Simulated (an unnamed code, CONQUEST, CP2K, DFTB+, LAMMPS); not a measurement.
## CONQUEST runs on Mg2+ triflate in trimethyl phosphate and diglyme at 340 K (131 atoms)

Aim: run Mg2+ triflate in trimethyl phosphate and diglyme at 340 K (131 atoms) in CONQUEST and see how near its forces come to a plane-wave reference.

Main program and level: CONQUEST 1.3; the method is named at each step.

### 1. The starting structure

The cell holds 131 atoms: 26 C, 28 O, 64 H, 4 P, 2 S, 6 F and 1 Mg. Cell: a = 11.605 Å, b = 11.605 Å, c = 11.605 Å, α = 90.0°, β = 90.0°, γ = 90.0°. 4 trimethyl phosphate, 2 diglyme, 1 Mg2+, 2 triflate placed at random, at 1.22 g/cm³; overlaps pushed apart, then 10 ps at 550 K with divalent ions of Li, Roberts, Chakravorty and Merz (J. Chem. Theory Comput. 9, 2733 (2013)); MMFF94 bonds, angles, torsions, charges and radii (Halgren, J. Comput. Chem. 17, 490 (1996)) in harmonic and 12-6 forms; charges of ions scaled by 0.8. Snapshot after 30 ps at 340 K and fixed volume.

The yardstick, on the same geometry:

```
method                                           : Kohn-Sham DFT, PBE, PAW, plane waves (unnamed code); cutoff 420 eV, Γ point, fermi-dirac smearing of 0.05 eV; PAW set soft_2
r.m.s. force component                           : 1.033 eV/Å
longest force                                    : 5.382 eV/Å
pressure                                         : 1.098 GPa
gap (highest filled to lowest empty level) : 4.3 eV
SCF cycles                                       : 10
time                                             : 9.5 s on 4 threads of Intel Xeon 6975P-C (Granite Rapids), shared host
CPU time                                         : 35 s
```

### 2. PBE, grid 120 Ha

Method: Kohn-Sham DFT, PBE, norm-conserving pseudopotentials, pseudo-atomic orbitals (double zeta with polarisation), diagonalisation.

The .ion files beside the input carry potential, basis and functional.

The input, Conquest_input:

```
IO.Title cell
IO.Coordinates coords.dat
IO.FractionalAtomicCoords T
IO.Iprint 1
General.NumberOfSpecies 7
AtomMove.TypeOfRun static
AtomMove.CalcStress T
Grid.GridCutoff 120
DM.SolutionMethod diagon
SC.MaxIters 100
SC.LinearMixingFactor 0.3
minE.SCTolerance 1e-06
Diag.kT 0.001837
Diag.MPMesh T
Diag.GammaCentred T
Diag.MPMeshX 1
Diag.MPMeshY 1
Diag.MPMeshZ 1
%block ChemicalSpeciesLabel
1 12.011 C
2 15.999 O
3 1.008 H
4 30.974 P
5 32.060 S
6 18.998 F
7 24.305 Mg
%endblock
```

The input, coords.dat:

```
21.930158 0.000000 0.000000
0.000000 21.930158 0.000000
0.000000 0.000000 21.930158
131
0.12634 0.57929 0.40065 1 T T T
0.06073 0.61378 0.29312 2 T T T
0.10107 0.73263 0.25421 1 T T T
0.18339 0.72438 0.15786 1 T T T
0.24105 0.83160 0.13412 2 T T T
0.34252 0.83157 0.19976 1 T T T
0.41149 0.93719 0.16543 1 T T T
0.52303 0.93430 0.22205 2 T T T
0.60687 0.00887 0.16620 1 T T T
0.21759 0.59634 0.38698 3 T T T
0.10782 0.49043 0.41792 3 T T T
0.09840 0.64262 0.46688 3 T T T
0.13562 0.78287 0.32087 3 T T T
0.01975 0.76707 0.22987 3 T T T
0.23957 0.64837 0.17894 3 T T T
0.12470 0.70912 0.08065 3 T T T
0.32020 0.81387 0.29305 3 T T T
0.40328 0.76236 0.17836 3 T T T
0.42682 0.93020 0.07551 3 T T T
0.36845 0.01669 0.18999 3 T T T
0.60869 0.99223 0.07294 3 T T T
0.69110 0.00071 0.19740 3 T T T
0.56991 0.09130 0.18779 3 T T T
0.99482 0.00365 0.05651 1 T T T
0.96182 0.95750 0.16710 2 T T T
0.96592 0.04676 0.24940 1 T T T
0.93812 0.99520 0.37197 1 T T T
0.99003 0.06942 0.45676 2 T T T
0.98190 0.02428 0.57533 1 T T T
0.87667 0.06153 0.63149 1 T T T
0.86283 0.02970 0.74641 2 T T T
0.81826 0.91559 0.75832 1 T T T
0.99990 0.93988 0.98400 3 T T T
0.07791 0.04677 0.06415 3 T T T
0.93833 0.07929 0.03836 3 T T T
0.91312 0.12035 0.23841 3 T T T
0.05554 0.07824 0.24223 3 T T T
0.98083 0.91529 0.38527 3 T T T
0.85247 0.98397 0.39408 3 T T T
0.99918 0.93200 0.57240 3 T T T
0.05224 0.06262 0.62401 3 T T T
0.80259 0.01325 0.58660 3 T T T
0.86460 0.15651 0.62097 3 T T T
0.83056 0.89276 0.85096 3 T T T
0.72522 0.90690 0.74433 3 T T T
0.87033 0.85070 0.70605 3 T T T
0.74353 0.31892 0.42422 1 T T T
0.77810 0.42656 0.46978 2 T T T
0.67491 0.50640 0.51592 4 T T T
0.57877 0.44768 0.58506 2 T T T
0.62578 0.57350 0.39850 2 T T T
0.52467 0.63806 0.41577 1 T T T
0.73347 0.60619 0.59102 2 T T T
0.82601 0.67751 0.54472 1 T T T
0.68285 0.29390 0.48966 3 T T T
0.69860 0.33089 0.34274 3 T T T
[... 71 atom lines left out ...]
0.23170 0.14144 0.44926 6 T T T
0.26281 0.16793 0.26667 6 T T T
0.13540 0.27672 0.35940 6 T T T
0.44348 0.37787 0.67752 7 T T T
```

Started as:

```
$ OMP_NUM_THREADS=1 mpirun -np 4 Conquest > output.txt
```

Numbers of over 12 decimals in the logs are rounded to 6 here.

Conquest_out:

```text
      Simulation cell dimensions:    21.9302 a0 x    21.9302 a0 x    21.9302 a0
        This calculation includes non-local pseudopotentials,
         with a maximum core radius of      9.03060065
    Job title: cell
    Job to be run: static calculation
    Ground state search:
      Support functions represented with PAO basis
      1:1 PAO to SF mapping
      Non-spin-polarised electrons
      Solving for the K matrix using diagonalisation
      Using Fermi-Dirac smearing
    Integration grid size:    120 x  120 x  120
    Integration grid spacing:  0.183 a0 x 0.183 a0 x 0.183 a0
    Number of species:  7
    --------------------------------------------------------
    |   #  mass (au)  Charge (e)  SF Rad (a0)  NSF  Label  |
    --------------------------------------------------------
    |   1     12.011       4.000        6.579   13  C      |
    |   2     15.999       6.000        5.117   13  O      |
    |   3      1.008       1.000        6.945    5  H      |
    |   4     30.974       5.000        6.945   13  P      |
    |   5     32.060       6.000        6.396   13  S      |
    |   6     18.998       7.000        4.752   13  F      |
    |   7     24.305      10.000        9.320    9  Mg     |
    --------------------------------------------------------
          SCF tolerance:                 0.00000100
          SCF iterations:               100
    The calculation will be performed on     4 processes
    The calculation will be performed on     1 thread
    Using the default matrix multiplication kernel
    The functional used will be GGA PBE96
    set_atom_dens: In set_atomic_density, electrons :     420.000000000000
    PulayMixSC: Starting Pulay mixing, A_up =  0.300 A_dn =  0.300
    PulayMixSC: Spin non-polarised calculation.
          Harris-Foulkes Energy            :      -915.464931 Ha
    PulayMixSC: Pulay iteration     1 residual:              0.28352E-02
          Harris-Foulkes Energy            :      -913.813199 Ha
    PulayMixSC: Pulay iteration     2 residual:              0.14616E-02
          Harris-Foulkes Energy            :      -913.515139 Ha
    PulayMixSC: Pulay iteration     3 residual:              0.75540E-03
          Harris-Foulkes Energy            :      -913.451416 Ha
    PulayMixSC: Pulay iteration     4 residual:              0.18005E-03
          Harris-Foulkes Energy            :      -913.448879 Ha
    PulayMixSC: Pulay iteration     5 residual:              0.58311E-04
          Harris-Foulkes Energy            :      -913.448482 Ha
    PulayMixSC: Pulay iteration     6 residual:              0.24929E-04
          Harris-Foulkes Energy            :      -913.448414 Ha
    PulayMixSC: Pulay iteration     7 residual:              0.72505E-05
          Harris-Foulkes Energy            :      -913.448411 Ha
    PulayMixSC: Pulay iteration     8 residual:              0.30519E-05
          Harris-Foulkes Energy            :      -913.448410 Ha
    PulayMixSC: Pulay iteration     9 residual:              0.11129E-05
          Harris-Foulkes Energy            :      -913.448410 Ha
    PulayMixSC: Pulay iteration    10 residual:              0.47370E-06
    PulayMixSC: Reached SCF tolerance of  0.47370E-06 after     10 iterations
      | Number of electrons      =       420.000166
      |* Harris-Foulkes energy   =      -913.448410 Ha
      |* DFT total energy        =      -913.448410 Ha
    force: Forces on atoms (Ha/a0)
    force:  Atom   X              Y              Z
    force:     1  -0.0214053160   0.0477078122  -0.0338572096
    force:     2   0.0330852038   0.0136837031   0.0177422496
    force:     3  -0.0337529320  -0.0558838840   0.0081757378
    force:     4  -0.0199894567  -0.0088523308  -0.0360404128
    force:     5  -0.0047526107  -0.0215918311  -0.0011462145
    force:     6   0.0154295080   0.0067320328   0.0141804974
    force:     7   0.0197887579  -0.0001448796   0.0475446793
    force:     8   0.0069632154  -0.0224413767   0.0000541227
    force:     9  -0.0648224103  -0.0088541909  -0.0075302033
    force:    10   0.0151436759  -0.0074139601  -0.0024375430
    force:    11  -0.0049637876  -0.0212516284   0.0062397146
    force:    12  -0.0038310799  -0.0083348295   0.0093470538
    force:    13   0.0155162832   0.0221009956   0.0424586043
    force:    14  -0.0237114626   0.0219711094  -0.0112015942
    force:    15   0.0055852830   0.0062828052  -0.0131755210
    force:    16   0.0201939983  -0.0067962006   0.0045415704
    force:    17   0.0079060646   0.0163355488  -0.0026126193
    force:    18   0.0013641930  -0.0205010593  -0.0083057116
    force:    19  -0.0012027909   0.0024429603  -0.0392124443
    force:    20  -0.0093915962   0.0163904975  -0.0007482184
    force:    21  -0.0012511856   0.0021292704  -0.0120351618
    force:    22   0.0404036260  -0.0119532775   0.0256694221
    force:    23   0.0052723620   0.0337524916  -0.0060071100
    force:    24  -0.0099904618   0.0112605977   0.0070749225
[...]
force:   124   0.0560338163  -0.0160479858  -0.0443276465
    force:   125  -0.0395034702   0.0087867022   0.0645241874
    force:   126  -0.0087546503  -0.0155445893  -0.0169326098
    force:   127  -0.0118630931  -0.0389455222   0.0132164237
    force:   128   0.0040655315   0.0246146962  -0.0038172972
    force:   129   0.0018304904   0.0201098911   0.0041664235
    force:   130   0.0092624678   0.0090322867  -0.0033153168
    force:   131  -0.0134373926   0.0145507223  -0.0127168126
    force: Maximum force :        0.09717066(Ha/a0) on atom        77 in x direction
    force: Force Residual:        0.03816635 Ha/a0
    force: Total stress:         -3.65558498    -2.92650989    -2.50086031 GPa
    force: Average pressure:      3.02765173 GPa
    get_E_and_F: Change in energy during last step of electronic optimisation:  0.17955E-06
```

Banners, paths, timers and routine set-up lines are dropped from the logs unmarked, and long logs keep their key lines alone; longer cuts are marked.

Compared with the plane-wave run:

```yaml
r_m_s_force_component: 1.133 eV/Å
r_m_s_difference_of_force_components: 280.7 meV/Å
longest_difference_of_force_vectors: 936.6 meV/Å
force_difference_over_r_m_s_force: 27.16 %
slope_of_forces_against_the_reference_s: 1.064
correlation_of_force_components: 0.9706
spacing_of_highest_filled_and_lowest_empty_level: 4.534 eV
gap_difference: 0.2338 eV
pressure: 3.028 GPa
pressure_difference: 1.93 GPa
```

This run lies far from the reference in forces at the same functional.

Length of the force difference by element (eV/Å):

```csv
element,atoms,mean,most
C,26,0.37,0.66
F,6,0.47,0.54
H,64,0.50,0.93
Mg,1,0.23,0.23
O,28,0.49,0.94
P,4,0.14,0.22
S,2,0.72,0.75
```

Levels nearest the highest filled one (eV from it): -1.45, -1.34, -1.21, -1.17, -0.98, -0.78, -0.55, -0.28, -0.24, -0.18, -0.12, 0.00, 4.53, 4.69, 4.80, 4.95, 5.13, 5.24, 5.34, 5.47, 5.54, 5.56, 5.65, 5.70.

Local excerpt of 9 atoms (numbers count through the whole input) about H91, picked at random; x, y, z are measured from there.

```csv
atom,x,y,z,distance (Å),bonds,Fx,Fy,Fz (eV/Å)
H91,0.00,0.00,0.00,0.00,1,-0.43,1.11,0.26
C81,-0.33,0.82,0.73,1.15,4,-0.18,-3.65,0.25
H89,-1.40,0.68,0.95,1.83,1,-0.24,-0.22,0.05
H90,-0.24,1.80,0.37,1.86,1,0.92,2.21,-0.57
O82,0.44,0.57,1.94,2.07,2,0.39,1.16,-0.43
H10,-0.98,-1.65,-1.38,2.36,1,0.78,-0.38,-0.13
H17,0.21,0.88,-2.47,2.63,1,0.41,0.84,-0.13
H12,-2.36,-1.11,-0.45,2.65,1,-0.20,-0.43,0.48
H58,1.74,-1.81,-0.94,2.69,1,-1.19,-0.99,0.17
```

Forces lie 27 % from the reference's.

### 3. Summary of results

```json
{
 "force difference from the reference": "CONQUEST PBE, grid 120 Ha, 27 %"
}
```

In words: The PBE run in local orbitals differs by 27 % (CONQUEST PBE, grid 120 Ha); basis, grid and potentials can all enter. At the same functional, the gap of CONQUEST PBE, grid 120 Ha lies 0.23 eV above the reference's 4.30 eV. In pressure, CONQUEST PBE, grid 120 Ha misses by +1.9 GPa, at the same functional. With short bonds to hydrogen, sets of potentials differ among themselves by several per cent in forces even at converged cutoffs, so the reference isn't exact here either. The network of contacts between molecules at the start is that of the classical potential that made the cell, and needn't be the one that DFT or experiment would give. The reference's PBE has no dispersion term, which matters for the binding between molecules or layers. The density was typed from a rule of thumb and may lie off the real one at this temperature. The electronic-structure runs sample only Γ, in a cell whose shortest periodic width is 12 Å.

[Also dropped from logs without a mark: logging warnings of Python, and SIESTA's first energy breakdown and zero terms.]

[Logs are printed without paths, hosts, clocks, repeated set-up lines and the standing remarks that a program may print on its own settings, such as how far it seeks lower states.]

[Hosts, paths, dates, database ids (printed as entryN), source tags and the programs' standing remarks are cut or masked in the printed files.]

[The MMFF94 radii named for the starting cell were scaled by 0.96; in molecules described by MMFF94, hydrogen bound to N, O or S took a small fixed 12-6 site in their place.]
